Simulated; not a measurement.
# The AlP/InP superlattice along [001]: levels across the interface

Wanted: how the levels line up in the AlP/InP superlattice along [001]. Spin–orbit coupling is left out of the bands throughout.

Program: an electronic-structure code. Level of theory: DFT, LDA, plane-wave PAW, scalar-relativistic; PAW set soft_1. Results are calculated unless marked as measured.

Most raw output is cut from this account.

## (1) The structure

The cell holds 16 atoms: 4 Al, 8 P and 4 In. Cell: a = 4.144 Å, b = 4.144 Å, c = 21.722 Å, α = 90.0°, β = 90.0°, γ = 90.0°. It derives from AlP and InP. How the cell was made: superlattice; lower half AlP; upper half InP; 8 atomic planes a side; in-plane lattice 5.861 Å as the cubic edge; in-plane lattice (Å): 5.861. The structure's axis is c.

## (2) Relaxation

Atoms near a foreign or missing neighbour move off the ideal sites, so they are relaxed first.

File input.yaml:

```yaml
crystal:
  lattice:
    - [4.1443528445, 0.0, 0.0]
    - [0.0, 4.1443528445, 0.0]
    - [0.0, 0.0, 21.722]
  atoms:
    - { symbol: Al, position: [0.0, 0.0, 0.0] }
    - { symbol: P, position: [0.5, 0.0, 0.0575453457] }
    - { symbol: Al, position: [0.5, 0.5, 0.1150906915] }
    - { symbol: P, position: [0.0, 0.5, 0.1726360372] }
    - { symbol: Al, position: [0.0, 0.0, 0.2301813829] }
    - { symbol: P, position: [0.5, 0.0, 0.2877267287] }
    - { symbol: Al, position: [0.5, 0.5, 0.3452720744] }
    - { symbol: P, position: [0.0, 0.5, 0.4028174201] }
    - { symbol: In, position: [0.0, 0.0, 0.4603627659] }
    - { symbol: P, position: [0.5, 0.0, 0.5278174201] }
    - { symbol: In, position: [0.5, 0.5, 0.5952720744] }
    - { symbol: P, position: [0.0, 0.5, 0.6627267287] }
    - { symbol: In, position: [0.0, 0.0, 0.7301813829] }
    - { symbol: P, position: [0.5, 0.0, 0.7976360372] }
    - { symbol: In, position: [0.5, 0.5, 0.8650906915] }
    - { symbol: P, position: [0.0, 0.5, 0.9325453457] }
kpoints:
  mp_grid: { grid: [6, 6, 2] }
scf:
  occupations: { method: fermi_dirac, width: 0.02 }
  n_extra_bands: 16
hamiltonian:
  xc: lda
  pseudopotentials: { kind: paw, paw: { folder: soft_1 }, xc_functional: pbe }
output:
  forces: true
relax:
  f_tol: 0.03
  max_steps: 40
  cell: { fix: [a, b, angles] }
```

On the command line:

```console
dft run input.yaml --threads 4 --pin off --max-ram 11264MiB --backend cpu --events-out ev --progress --plain --runs-dir out
```

Wall time 53 s (4 threads of Intel Xeon Platinum 8259CL at 2.50GHz (Skylake/Cascade Lake), shared host); peak memory 1.1 GiB.

Step by step:

```csv
step,energy less that of the first step (eV),largest force component (eV/Å),pressure (GPa),volume (Å³)
1,0.0000,1.4140,-3.24,373.09
2,-0.3101,0.3965,-2.54,367.29
3,-0.3276,0.0291,-2.61,367.60
4*,-0.3271,0.0291,-2.61,367.60
```

Relaxation steps marked * repeat the geometry before them on a plane-wave basis chosen anew for their cell, so energy and pressure can jump there.

The run keeps the 4 symmetry operations that it works with, so distortions that break them were not tested.

| cell as run | before | after | change |
| --- | --- | --- | --- |
| a (Å) | 4.144 | 4.144 | +0.0 % |
| b (Å) | 4.144 | 4.144 | +0.0 % |
| c (Å) | 21.722 | 21.403 | -1.5 % |
| volume (Å³/atom) | 23.32 | 22.98 | -1.5 % |

The atoms that moved most (Å, as changes of fractional coordinates times the final cell):

| atom | dx | dy | dz | length |
| --- | --- | --- | --- | --- |
| P16 | 0.000 | 0.000 | 0.128 | 0.128 |
| P8 | 0.000 | 0.000 | -0.128 | 0.128 |
| In15 | 0.000 | 0.000 | 0.113 | 0.113 |
| P14 | 0.000 | 0.000 | 0.110 | 0.110 |
| Al3 | 0.000 | 0.000 | -0.109 | 0.109 |
| In13 | 0.000 | 0.000 | 0.109 | 0.109 |
| Al7 | 0.000 | 0.000 | -0.109 | 0.109 |
| Al5 | 0.000 | 0.000 | -0.108 | 0.108 |

This step gave:

```yaml
free_energy: -29693.9122 eV
fermi_energy: 6.399 eV
gap_by_band_count: 0.7929 eV
symmetry_operations: 4
pressure: -2.611 GPa
```

The relaxation ends with a largest force component of 0.029 eV/Å.

## (3) Layer-resolved bands, DOS and potential

The main run: states along the in-plane path, weighed by the side they lie on, with the projected DOS and the planar potential.

File input.yaml:

```yaml
crystal:
  lattice:
    - [4.1443528445, 0.0, 0.0]
    - [0.0, 4.1443528445, 0.0]
    - [0.0, 0.0, 21.4025983566]
  atoms:
    - { symbol: Al, position: [0.0, 0.0, -0.004841879] }
    - { symbol: P, position: [0.5, 0.0, 0.05251907] }
    - { symbol: Al, position: [0.5, 0.5, 0.1099823503] }
    - { symbol: P, position: [0.0, 0.5, 0.1675846228] }
    - { symbol: Al, position: [0.0, 0.0, 0.2251276967] }
    - { symbol: P, position: [0.5, 0.0, 0.2827412107] }
    - { symbol: Al, position: [0.5, 0.5, 0.340184783] }
    - { symbol: P, position: [0.0, 0.5, 0.3968270605] }
    - { symbol: In, position: [0.0, 0.0, 0.465074053] }
    - { symbol: P, position: [0.5, 0.0, 0.5327745247] }
    - { symbol: In, position: [0.5, 0.5, 0.6002012291] }
    - { symbol: P, position: [0.0, 0.5, 0.6677547825] }
    - { symbol: In, position: [0.0, 0.0, 0.7352695418] }
    - { symbol: P, position: [0.5, 0.0, 0.8027827461] }
    - { symbol: In, position: [0.5, 0.5, 0.8703798634] }
    - { symbol: P, position: [0.0, 0.5, 0.9385404713] }
kpoints:
  mp_grid: { grid: [6, 6, 2] }
scf:
  occupations: { method: fermi_dirac, width: 0.02 }
  n_extra_bands: 19
hamiltonian:
  xc: lda
  pseudopotentials: { kind: paw, paw: { folder: soft_1 }, xc_functional: pbe }
output:
  forces: true
  stress: true
  write_potential: true
  volumetric_format: []
  dos:
    projected: true
    de: 0.05
    e_range: [-30, 12]
    nscf_kmesh: { grid: [10, 10, 2] }
    method: { smearing: { sigma: 0.1, scheme: gaussian } }
  eigenstates:
    kpoints:
      - [0.5, 0.5, 0.0]
      - [0.46428571, 0.46428571, 0.0]
      - [0.42857143, 0.42857143, 0.0]
      - [0.39285714, 0.39285714, 0.0]
      - [0.35714286, 0.35714286, 0.0]
      - [0.32142857, 0.32142857, 0.0]
      # [... 26 more points ...]
      - [0.5, 0.4, 0.0]
      - [0.5, 0.45, 0.0]
    e_range: [-8.0, 6.0]
    unfold:
      supercell_matrix: [[1, 0, 0], [0, 1, 0], [0, 0, 1]]
      layers: { axis: 3, edges: [0.11264, 0.29018, 0.60273, 0.79018] }
```

Run time: 77 s. Hardware: 4 threads; peak memory 1.6 GiB.

Numbers from this step:

```yaml
gap_on_the_k_mesh: 0.7929 eV
zero_of_energy: valence-band maximum
share_of_occupied_states_in_no_projected_shell: 0.0039 of the occupied states in the window
```

A(k,E), total over k along the path and E. Zero: valence-band maximum.

Values in eV⁻¹, 12 rows by 16 columns, each cell a mean:
```
3.2 3.9 4.5 7.5 7.0 5.1 4.8 5.3 5.0 3.2 2.7 3.5 6.7 5.2 4.1 3.3
5.2 4.9 5.3 5.1 6.6 5.6 4.7 4.8 4.0 2.7 2.7 3.5 5.7 5.5 4.8 5.2
3.1 2.9 1.6 0.7 1.8 4.4 4.6 4.7 4.4 4.9 4.8 4.1 1.7 1.5 2.9 3.1
0.6 0.4 0.3 0.3 0.4 1.6 3.3 2.3 1.2 0.7 0.7 0.7 0.3 0.3 0.3 0.6
0.2 0.3 0.3 0.6 2.0 3.4 3.5 3.5 3.0 1.7 0.9 0.8 0.5 0.3 0.2 0.2
0.5 0.7 2.5 5.0 4.8 4.9 5.1 4.6 5.1 6.8 7.1 6.1 5.0 2.2 0.7 0.5
5.5 7.4 6.5 4.4 4.7 5.9 6.3 6.3 4.8 4.6 6.2 6.9 6.5 7.1 7.8 5.6
8.6 5.6 4.4 4.7 5.9 4.9 5.4 5.0 5.1 3.3 1.7 2.1 3.8 5.7 5.8 8.6
1.3 2.3 3.3 4.2 3.0 2.1 1.3 1.9 2.3 2.3 1.3 0.7 0.6 0.9 1.7 1.3
1.2 2.7 4.1 3.5 2.6 2.0 1.7 1.9 2.7 3.3 3.4 4.1 4.4 4.0 2.0 1.1
6.4 4.9 2.8 1.5 1.0 0.8 0.8 0.8 1.0 1.9 3.2 3.1 3.0 3.6 5.7 6.4
0.5 0.3 0.2 0.2 0.1 0.1 0.1 0.1 0.1 0.2 0.2 0.3 0.2 0.2 0.3 0.4
```
Columns: k along the path (Å⁻¹) from 0 to 2.59; rows upwards: E (eV) from -7.31 to 4.25.

A(k,E), AlP middle over k along the path and E. Zero: valence-band maximum.

Ten even steps from '_' (0.01 eV⁻¹) to '@' (2.81 eV⁻¹), each cell a mean:
```
__..::::::::--####++--::::::------====--++==========++****--::----..__
----::::----==********++====--====::..::____......::::====--..__..----
--::::::------::====----::::::::::::--..............--====::::::..::--
::----::::........==::::::::::::::----::....::----====--::--==------::
....::....__________==--::......::::::::--====--::::..______..::::....
....__________________----::::::--::::::............______________....
________________________::======::..__________________________________
__________________________......______________________________________
__________________....::::........::....______________________________
______________::--==::..::--------::::::::--::::::::::..______________
________..::====::::--====------------========--::::::====::__________
::::--==****--------::::--========----::::--++##@@%%==::--++**==::::::
++++****--::::....::--==--::::::==--------++==--::--**++----==******++
**++==::::::..::--------==++**++==++++==--..__........==++--::::==++**
====--::::::::--==++========--====::::::....____________..--====--====
____..::----====--..::::..______..::....::__..________________....____
__________::::..::::....::::::::::..::..__......::::....______________
______..----::--::::::..__________..::----::----::::::--==--....______
====++++==--::::..____________________....------------====++####++====
====::....____________________________________..........______..--====
______________________________________________________________________
______________________________________________________________________
```
Columns: k along the path (Å⁻¹) from 0 to 2.59; rows upwards: E (eV) from -7.31 to 4.25.

A(k,E), InP middle over k along the path and E. Zero: valence-band maximum.

Ten even steps from '0' (0.02 eV⁻¹) to '9' (2.41 eV⁻¹), each cell a mean:
```
01222322642233344564211112565345310
34334434366432223320000000123411343
43344454556633333311111111223332234
45543221123465555434332333344465654
11211100000233433333333211200012211
11000000000012221000001111000000011
00000000000000100000000000000000000
00000000000001110000000000000000000
00000000012344444433210000000000000
00000002444223333334455554200000000
00001244323432322234556657754200000
11236643332245565443332233455553111
67874322135754445422122211235567876
98544334544211111332200122223544689
22333333221011111112121000000112212
00000122101100000101201000000000000
00000221110001110011021111100000000
00013222111100001111212322223210000
34554332222111111222344455555677643
54221100000000000000001121111111245
00000000000000000000000000000000000
00000000000000000000000000000000000
```
Columns: k along the path (Å⁻¹) from 0 to 2.59; rows upwards: E (eV) from -7.31 to 4.25.

Peaks of A(k,E) at the labelled points: for each region the eleven nearest the zero at most, each over 6 % of that point's highest, less those above the energy where the solved bands run out; weight and spread sum the levels within three half widths or 0.3 eV, so near peaks share levels. Peaks of the spectral function, the first 40 of 84 rows:

```
point   weight on  E (eV)  A (1/eV)  weight near the peak  rms spread of levels (eV)
    M       total   -5.81      11.7                     8                      0.143
    M       total   -3.09     7.825                    12                      0.255
    M       total   -2.69     17.98                    10                      0.162
    M       total   -2.15     9.852                     4                      0.012
    M       total    1.55     4.655                     2                      0.002
    M       total    2.29     5.407                     2                      0.002
    M       total    2.77     9.443                     4                      0.006
    M       total    3.35       6.5                     4                      0.109
    M       total    3.49     6.304                     4                      0.109
    M  AlP middle   -5.59     1.767                 1.563                      0.182
    M  AlP middle   -3.31     1.939                 1.223                      0.116
    M  AlP middle   -3.13     1.886                 1.896                       0.27
    M  AlP middle   -2.69     2.159                 1.414                        0.2
    M  AlP middle   -2.15     2.325                 1.012                      0.011
    M  AlP middle    1.55     0.956                 0.421                      0.002
    M  AlP middle    2.31     0.712                 0.314                      0.198
    M  AlP middle    2.77     1.547                 0.663                      0.005
    M  AlP middle    3.53     1.393                 0.722                      0.091
    M  InP middle   -5.81     2.733                 1.375                      0.067
    M  InP middle   -2.69     4.429                 2.225                      0.116
    M  InP middle   -2.17     1.272                  0.44                      0.011
    M  InP middle    1.55     0.739                 0.308                      0.002
    M  InP middle    2.29     1.206                 0.463                      0.002
    M  InP middle    2.77     1.904                 0.801                      0.004
    M  InP middle    3.33     1.432                 0.763                      0.101
    Γ       total   -2.31     6.089                     4                      0.184
    Γ       total   -1.73     8.309                     6                       0.17
    Γ       total   -0.93     6.792                     4                      0.108
    Γ       total   -0.77     6.685                     4                      0.108
    Γ       total   -0.13     6.241                     3                      0.067
    Γ       total    0.89     4.528                     3                      0.174
    Γ       total    1.23       4.4                     5                      0.279
    Γ       total    1.47     5.679                     3                      0.126
    Γ       total    2.09     5.388                     4                       0.17
    Γ       total    2.35     5.732                     5                      0.238
    Γ       total    2.67     4.938                     4                      0.201
    Γ  AlP middle   -2.71     1.267                 1.811                      0.278
    Γ  AlP middle   -2.33     0.959                 0.608                      0.183
    Γ  AlP middle   -1.75     1.422                 1.087                      0.187
    Γ  AlP middle   -1.43     1.265                 1.087                      0.187
```

The DOS has structure finer than the step of the table below, so its rows give means over 0.5 eV, whole bins alone (the curve runs from -16.1 to 4.02 eV). Peaks (eV: height): total -13.98: 120, -5.58: 16.4; P 3p -5.58: 8.05, -1.78: 10.4, -1.28: 9.57, 2.82: 3.16; P 3s -14.28: 1.55, -9.68: 7.44, 2.72: 1.67; Al 3p -9.68: 1.95, -5.48: 0.657, -1.78: 1.88, 2.72: 2.22; In 5p -9.18: 1.68, -5.58: 0.745, -2.08: 1.85, 2.72: 2.31.

The DOS by E, zero at the valence-band maximum; means over each step; 7 of 8 lines; values in states/eV/cell:

| E (eV) | total | P 3p | P 3s | Al 3p | In 5p | In 5s | Al 3s |
| --- | --- | --- | --- | --- | --- | --- | --- |
| -15.0 | 0 | 0 | 0 | 0 | 0 | 0 | 0 |
| -14.5 | 9.13 | 0.0411 | 0.352 | 0.00502 | 0.0636 | 0.0126 | 0.00189 |
| -14.0 | 70.5 | 0.468 | 0.395 | 0.0215 | 0.0780 | 0.0181 | 0.00557 |
| -13.5 | 0.334 | 4.8e-4 | 1.3e-5 | 2.0e-5 | 6.9e-5 | 0 | 0 |
| -13.0 | 0 | 0 | 0 | 0 | 0 | 0 | 0 |
| -12.5 | 0 | 0 | 0 | 0 | 0 | 0 | 0 |
| -12.0 | 0.0169 | 1.2e-4 | 0.00892 | 4.8e-4 | 3.2e-4 | 0.00177 | 0.00518 |
| -11.5 | 1.27 | 0.0236 | 0.647 | 0.100 | 0.0538 | 0.168 | 0.268 |
| -11.0 | 3.19 | 0.0982 | 1.59 | 0.395 | 0.255 | 0.382 | 0.420 |
| -10.5 | 5.26 | 0.174 | 2.74 | 0.784 | 0.493 | 0.470 | 0.483 |
| -10.0 | 9.56 | 0.233 | 5.51 | 1.55 | 0.891 | 0.600 | 0.539 |
| -9.5 | 9.90 | 0.151 | 6.10 | 1.22 | 1.41 | 0.459 | 0.185 |
| -9.0 | 2.81 | 0.0201 | 1.80 | 0.118 | 0.642 | 0.0539 | 0.0157 |
| -8.5 | 0 | 0 | 3.8e-5 | 0 | 1.6e-5 | 0 | 0 |
| -8.0 | 0 | 0 | 0 | 0 | 0 | 0 | 0 |
| -7.5 | 0 | 0 | 0 | 0 | 0 | 0 | 0 |
| -7.0 | 0 | 0 | 0 | 0 | 0 | 0 | 0 |
| -6.5 | 1.5e-4 | 8.8e-5 | 0 | 0 | 0 | 2.7e-5 | 3.8e-5 |
| -6.0 | 1.82 | 0.923 | 0.0287 | 0.0672 | 0.0735 | 0.487 | 0.223 |
| -5.5 | 12.8 | 6.36 | 0.423 | 0.582 | 0.542 | 2.99 | 1.77 |
| -5.0 | 7.07 | 3.60 | 0.515 | 0.422 | 0.281 | 0.926 | 1.26 |
| -4.5 | 3.56 | 1.83 | 0.411 | 0.213 | 0.148 | 0.446 | 0.467 |
| -4.0 | 2.71 | 1.45 | 0.328 | 0.252 | 0.118 | 0.286 | 0.246 |
| -3.5 | 6.65 | 3.95 | 0.286 | 1.28 | 0.605 | 0.240 | 0.223 |
| -3.0 | 10.1 | 6.17 | 0.296 | 1.51 | 1.42 | 0.264 | 0.280 |
| -2.5 | 11.3 | 7.32 | 0.258 | 1.52 | 1.62 | 0.254 | 0.226 |
| -2.0 | 13.3 | 9.19 | 0.188 | 1.71 | 1.73 | 0.182 | 0.166 |
| -1.5 | 12.1 | 8.78 | 0.151 | 1.18 | 1.54 | 0.140 | 0.104 |
| -1.0 | 9.50 | 7.35 | 0.0814 | 0.689 | 1.10 | 0.0638 | 0.0588 |
| -0.5 | 4.44 | 3.65 | 0.0297 | 0.205 | 0.431 | 0.0182 | 0.0162 |
| 0.0 | 0.702 | 0.611 | 0.00260 | 0.0135 | 0.0554 | 0.00112 | 9.6e-4 |
| 0.5 | 0.0137 | 7.4e-4 | 0.00175 | 0.00750 | 2.7e-4 | 6.1e-4 | 0.00174 |
| 1.0 | 0.394 | 0.0479 | 0.0402 | 0.168 | 0.0112 | 0.0123 | 0.0751 |
| 1.5 | 1.88 | 0.256 | 0.281 | 0.545 | 0.170 | 0.153 | 0.295 |
| 2.0 | 6.22 | 0.948 | 1.04 | 1.34 | 0.939 | 0.694 | 0.655 |
| 2.5 | 11.3 | 2.24 | 1.55 | 1.90 | 1.85 | 1.52 | 0.949 |
| 3.0 | 11.2 | 2.57 | 1.24 | 1.74 | 1.64 | 1.40 | 1.01 |
| 3.5 | 7.84 | 1.81 | 0.683 | 1.45 | 1.16 | 0.618 | 0.765 |

Sums over each group's atoms; a table of it gives point samples, which can step over narrow peaks. DOS of the group against E, zero at the valence-band maximum; 7 of 16 lines; values in states/eV:

| E (eV) | other atoms: P 3p | other atoms: P 3s | other atoms: Al 3p | other atoms: In 5p | AlP middle: P 3p | InP middle: P 3p | other atoms: In 5s |
| --- | --- | --- | --- | --- | --- | --- | --- |
| -15 | 0 | 0 | 0 | 0 | 0 | 0 | 0 |
| -14 | 0.533 | 0.148 | 0.0213 | 0.0367 | 6.7e-6 | 0.190 | 0.00798 |
| -13 | 0 | 0 | 0 | 0 | 0 | 0 | 0 |
| -12 | 1.6e-5 | 0.00139 | 5.5e-5 | 4.7e-5 | 2.1e-6 | 1.4e-6 | 3.2e-4 |
| -11 | 0.0778 | 1.24 | 0.308 | 0.203 | 0.0162 | 0.00980 | 0.295 |
| -10 | 0.180 | 4.09 | 1.14 | 0.664 | 0.0277 | 0.0279 | 0.459 |
| -9 | 0.00886 | 0.991 | 0.0662 | 0.366 | 4.6e-4 | 0.00165 | 0.0221 |
| -8 | 0 | 0 | 0 | 0 | 0 | 0 | 0 |
| -7 | 0 | 0 | 0 | 0 | 0 | 0 | 0 |
| -6 | 0.368 | 0.00892 | 0.0238 | 0.0226 | 0.0652 | 0.0526 | 0.185 |
| -5 | 2.78 | 0.399 | 0.303 | 0.218 | 0.607 | 0.269 | 0.753 |
| -4 | 0.997 | 0.249 | 0.141 | 0.0819 | 0.191 | 0.150 | 0.210 |
| -3 | 4.77 | 0.263 | 1.13 | 1.11 | 0.784 | 0.761 | 0.229 |
| -2 | 6.95 | 0.138 | 1.29 | 1.35 | 1.26 | 1.14 | 0.134 |
| -1 | 5.46 | 0.0644 | 0.472 | 0.825 | 0.797 | 0.956 | 0.0492 |
| 0 | 0.272 | 0.00125 | 0.00478 | 0.0229 | 0.0307 | 0.0649 | 6.1e-4 |
| 1 | 0.0363 | 0.0297 | 0.131 | 0.0105 | 0.0160 | 4.4e-4 | 0.00979 |
| 2 | 0.707 | 0.753 | 0.994 | 0.670 | 0.0991 | 0.107 | 0.496 |
| 3 | 1.83 | 0.918 | 1.20 | 1.25 | 0.251 | 0.461 | 1.05 |

Simulated valence spectra by photon energy, shown to 13 eV, since a deeper line would dwarf them at some energies; the 100 % can be that line's tail at the edge; this run's widths, added to any smearing of the DOS itself: Gaussian 0.15 eV, Lorentzian 0.05 eV. Intensity against binding energy, zero at the valence-band maximum; values in % of the maximum within 13 eV:

```csv
binding energy (eV),21.2 eV,150 eV,1486.7 eV,8047.8 eV,9251.7 eV
-1,0.325,0.345,0.191,0.104,0.101
0,4.80,4.92,1.76,0.731,0.690
1,72.4,72.3,25.1,12.5,12.1
2,96.0,95.4,34.0,20.4,20.0
3,68.8,69.6,28.5,21.5,21.6
4,14.8,19.2,11.2,11.7,12.0
5,39.3,49.6,29.1,33.3,34.6
6,6.43,7.95,4.99,7.11,7.54
7,0.338,0.505,0.609,0.477,0.479
8,0.244,0.507,0.828,0.585,0.574
9,6.98,16.3,23.6,21.3,21.1
10,21.9,65.5,76.8,79.2,79.5
11,7.51,21.9,26.3,29.2,29.6
12,-,0.955,3.78,1.60,1.48
```

Maxima picked by a test of local sharpness, so broad peaks and shoulders can be missing; peaks within 0.45 eV of a curve's cut are left out. Valence peaks, by row:

```csv
photon energy (eV),binding energy (eV),height (% of the maximum within 13 eV),main shell,its share (%)
21.2,9.655,27.45,P 3s,41.5
21.2,5.556,74.76,P 3p,82.32
21.2,3.055,69.63,P 3p,77.65
21.2,2.006,96.38,P 3p,81.83
21.2,1.806,100,P 3p,83.24
21.2,1.306,92.17,P 3p,84.6
150,14.06,646.6,In 4d,98.34
150,9.655,81.7,P 3s,82.54
150,5.556,93.18,P 3p,71.21
150,3.055,70.64,P 3p,82.51
150,1.806,100,P 3p,89.75
150,1.306,91.47,P 3p,91.91
1487,14.06,4241,In 4d,99.86
1487,9.655,100,P 3s,73.69
1487,5.556,59.45,In 5s,44.01
1487,3.055,29.16,P 3p,48.03
1487,2.055,34.27,P 3p,58.96
1487,1.806,34.64,P 3p,62.26
1487,1.355,32.25,P 3p,62.31
8048,14.06,1348,In 4d,99.62
8048,9.655,100,P 3s,75.61
8048,5.556,91.92,In 5s,78.72
8048,3.055,22.22,In 5p,32.99
8048,2.405,23.15,In 5p,37.15
8048,1.355,17.68,In 5p,42.97
9252,14.06,1178,In 4d,99.57
9252,9.655,100,P 3s,75.2
9252,5.556,97.83,In 5s,80.67
9252,3.055,22.24,In 5p,33.05
9252,2.405,23.04,In 5p,37.44
9252,1.355,17.2,In 5p,44.3
```

[end of part 1 of 3]

[Logs are printed without paths, hosts, clocks, repeated set-up lines and the standing remarks that a program may print on its own settings, such as how far it seeks lower states.]

[Hosts, paths, dates, database ids (printed as entryN), source tags and the programs' standing remarks are cut or masked in the printed files.]

[Maps of the electrostatic potential energy from the program leave out the sawtooth potential of an applied field or a dipole correction, so their vacuum need not be flat; work functions include it.]
